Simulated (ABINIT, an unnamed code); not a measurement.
# LiTaO3 (R3c): G0W0 with ABINIT, start to end, part 3 of 3

Wanted: ground state, empty states, screening and self-energy for LiTaO3 (R3c).

ABINIT 10.8.3; LDA and many-body steps on it, plane waves. Known limits of the many-body steps: not at the basis limit; no spin-orbit coupling.

So far. Step 4 (Empty states on the mesh, 4×4×4 mesh, 569 bands): On this mesh the gap is 3.817 eV. Step 5 (Screening, 4×4×4 mesh, 519 bands, screening to 217.7 eV): Local fields lower ε∞ by 8 %.

## 6. Self-energy, 4×4×4 mesh, 519 bands, screening to 217.7 eV

The self-energy is evaluated for the states that the input lists, and the levels follow from it, in one-shot runs by the linearised quasiparticle equation.

This step: G0W0 on LDA, plane waves, norm-conserving pseudopotentials.

run.abi reads:

```
acell 3*1.0 Angstrom
rprim 
  2.576999999999 1.487831643701 4.594333333300
  -2.576999999999 1.487831643701 4.594333333300
  -0.000000000000 -2.975663287402 4.594333333300
ntypat 3
znucl 3 73 8
natom 10
typat 1 1 2 2 3 3 3 3 3 3
xred 
  0.280800000000 0.280800000000 0.280800000000
  0.780800000000 0.780800000000 0.780800000000
  0.000900000000 0.000900000000 0.000900000000
  0.500900000000 0.500900000000 0.500900000000
  0.119270000000 0.363700000000 0.726430000000
  0.726430000000 0.119270000000 0.363700000000
  0.363700000000 0.726430000000 0.119270000000
  0.226430000000 0.863700000000 0.619270000000
  0.863700000000 0.619270000000 0.226430000000
  0.619270000000 0.226430000000 0.863700000000
pp_dirpath "pseudos"
pseudos "Li.upf, Ta.upf, O.upf"
ecut 36
ngkpt 4 4 4
nshiftk 1
shiftk 0 0 0
kptopt 1
chksymbreak 0
istwfk *1
occopt 1
irdwfk 1
optdriver 4
nband 519
gwcalctyp 0
ecutsigx 36
symsigma 1
nkptgw 1
kptgw 
  0.0000000000 0.0000000000 0.0000000000
bdgw 
  33 36
ecuteps 8
irdscr 1
ppmodel 1
indata_prefix "in"
outdata_prefix "out"
tmpdata_prefix "tmp"
```

Run with:

```console
OMP_NUM_THREADS=1 mpirun -n 16 abinit run.abi > log
```

Numbers of over 12 decimals in the logs are rounded to 6 here.

Output:

```text
.Version 10.8.3 of ABINIT. v10.8.2 released Aug 2026.

 Symmetries : space group R3 c (#161); Bravais hR (rhombohedral)
[... echo of the input left out ...]
== DATASET  1 ==================================================================
-   mpi_nproc: 16, omp_nthreads: 1 (-1 if OMP is not activated)

--- !DatasetInfo
iteration_state: {dtset: 1, }
dimensions: {natom: 10, nkpt: 13, mband: 519, nsppol: 1, nspinor: 1, nspden: 1, mpw: 7373, }
cutoff_energies: {ecut:  36.0, pawecutdg:  -1.0, }
electrons: {nelect:   6.80000000E+01, charge:   0.00000000E+00, occopt:   1.00000000E+00, tsmear:   1.00000000E-02, }

 SIGMA: Calculation of the GW corrections

 Based on a program developped by R.W. Godby, V. Olevano, G. Onida, and L. Reining.
 Incorporated in ABINIT by V. Olevano, G.-M. Rignanese, and M. Torrent.
.Using double precision arithmetic ; gwpc =  8

[... cell and pseudopotentials left out ...]
--------------------------------------------------------------------------------

 ==== K-mesh for the wavefunctions ====
 Number of points in the irreducible wedge :    13
[... list of points left out ...]
 Together with  6 symmetry operations and time-reversal symmetry
 yields    64 points in the full Brillouin Zone.

 ==== Q-mesh for screening function ====
 Number of points in the irreducible wedge :    13
[... list of points left out ...]
 Together with  6 symmetry operations and time-reversal symmetry
 yields    64 points in the full Brillouin Zone.

 vcoul_init : cutoff-mode = AUXILIARY_FUNCTION
 q-points for optical limit:   1
     1)      0.000010    0.000020    0.000030
 setmesh: FFT mesh size selected  =    60x   60x   60
          total number of points  =       216000

 Number of electrons calculated from density =   68.0000; Expected =   68.0000
 average of density, n =  0.095339
 r_s =    1.3579
 omega_plasma =   29.7845 [eV]

 === KS Band Gaps ===
  >>>> For spin  1
   Minimum direct gap =   3.8169 [eV], located at k-point      :   0.0000  0.0000  0.0000
   Fundamental gap    =   3.8169 [eV], Top of valence bands at :   0.0000  0.0000  0.0000
                                       Bottom of conduction at :   0.0000  0.0000  0.0000
 SIGMA fundamental parameters:
 PLASMON POLE MODEL  1
 number of plane-waves for SigmaX                 7325
 number of plane-waves for SigmaC and W            773
 number of plane-waves for wavefunctions          7325
 number of bands                                   519
 number of independent spin polarizations            1
 number of spinorial components                      1
 number of k-points in IBZ                          13
 number of q-points in IBZ                          13
 number of symmetry operations                       6
 number of k-points in BZ                           64
 number of q-points in BZ                           64
 number of frequencies for dSigma/dE                 9
 frequency step for dSigma/dE [eV]                0.25
 number of omega for Sigma on real axis              0
 max omega for Sigma on real axis  [eV]           0.00
 zcut for avoiding poles [eV]                     0.10

 EPSILON^-1 parameters (SCR file):
 dimension of the eps^-1 matrix on file            773
 dimension of the eps^-1 matrix used               773
 number of plane-waves for wavefunctions          7325
 number of bands                                   519
 number of q-points in IBZ                          13
 number of frequencies                               2
 number of real frequencies                          1
 number of imag frequencies                          1

 matrix elements of self-energy operator (all in [eV])

 Perturbative Calculation

--- !SelfEnergy_ee
iteration_state: {dtset: 1, }
kpoint     : [   0.000,    0.000,    0.000, ]
spin       : 1
KS_gap     :    3.817
QP_gap     :    5.675
Delta_QP_KS:    1.858
data: !SigmaeeData |
     Band     E0 <VxcDFT>   SigX SigC(E0)      Z dSigC/dE  Sig(E)    E-E0       E
       33   3.889 -19.694 -24.906   4.310   0.776  -0.289 -20.394  -0.700   3.189
       34   3.889 -19.694 -24.906   4.310   0.776  -0.289 -20.394  -0.700   3.189
       35   7.706 -15.964  -9.978  -4.581   0.825  -0.212 -14.805   1.158   8.864
       36   7.706 -15.964  -9.978  -4.581   0.825  -0.212 -14.805   1.158   8.864

== END DATASET(S) ==============================================================
================================================================================

 -outvars: echo values of variables after computation  --------
           etotal      0.0000000000E+00
            nband         519
             nkpt          13
          spgroup         161
 [... the other variables as echoed above ...]

 Calculation completed.
```

Numbers from this step:

- G0W0 gap on the points computed: 5.675 eV
- starting gap on the mesh: 3.817 eV
- k of the valence top: 0, 0, 0
- k of the conduction bottom: 0, 0, 0
- Z at the valence top: 0.776
- Z at the conduction bottom: 0.825
- least direct G0W0 gap on the computed points: 5.675 eV

The gap on the mesh goes from 3.82 eV to 5.68 eV, a correction of +1.86 eV. The start differs from the 3.80 eV found before because the two sample other k points.

Limits: finite bands, cutoff and mesh; no spin-orbit coupling. v1 is the top filled band, c1 the lowest empty one. The levels before and after the correction (eV, zero at the valence-band top of each column):

|  | conduction bottom | valence top |
| --- | --- | --- |
| Kohn-Sham | 3.82 | 0.00 |
| G0W0 | 5.67 | 0.00 |

|  | level | energy (eV) |
| --- | --- | --- |
| Kohn-Sham | Γ v2-v1 | 0.000 |
| Kohn-Sham | Γ c1-c2 | 3.817 |
| G0W0 | Γ v2-v1 | 0.000 |
| G0W0 | Γ c1-c2 | 5.675 |

## 8. What came out

```yaml
lda_gap: 3.80 eV, indirect (only 21 meV under the direct gap)
g0w0_gap_on_the_mesh: 5.68 eV
g0w0_gap_over_the_zone_rigid_shift: 5.65 eV
gw_settings: 4×4×4 mesh, 519 bands, screening to 217.7 eV, Godby-Needs plasmon pole
known_limits: not at the basis limit; no spin-orbit coupling
```

G0W0 moves the gap on the mesh from 3.82 eV to 5.68 eV (+1.86 eV), with Z of 0.78 and 0.82 at the edges. The mesh misses the band edges by 0.02 eV in all; a rigid shift gives 5.65 eV for the zone. Local fields lower the RPA ε∞ on this mesh from 5.35 to 4.91. Only 1 of the mesh's irreducible points was corrected, so a valley elsewhere could overtake. The dearest step here is «screening». Bands and cutoff are finite, so the gap is not at the basis limit. The miss can reach some tenths of an eV and take either sign; the mesh is an error of its own. In the G0W0 run levels were corrected at 1 k point alone, so a gap called «on the mesh» is the least over those, and an edge elsewhere would be missed. The many-body steps are scalar-relativistic: spin-orbit coupling is not in them.

[Paths, hosts, dates, memory and timing lines, banners, echoed tables and standing remarks are left out of the program output.]

[Logs are printed without paths, hosts, clocks, repeated set-up lines and the standing remarks that a program may print on its own settings, such as how far it seeks lower states.]

[Runs of the session that timed out or met a known fault of the program may be left out.]

[Hosts, paths, dates, database ids (printed as entryN), source tags and the programs' standing remarks are cut or masked in the printed files.]

[G0W0 gaps are taken among the corrected bands and points alone; a level outside them can change the order at an edge.]

[Where the unnamed code stands beside ABINIT at settings called matched, ABINIT's density can come from a denser mesh and the files from another edition; pairs whose starting gaps differed by over 0.03 eV were left out, so agreement reads better than it is.]
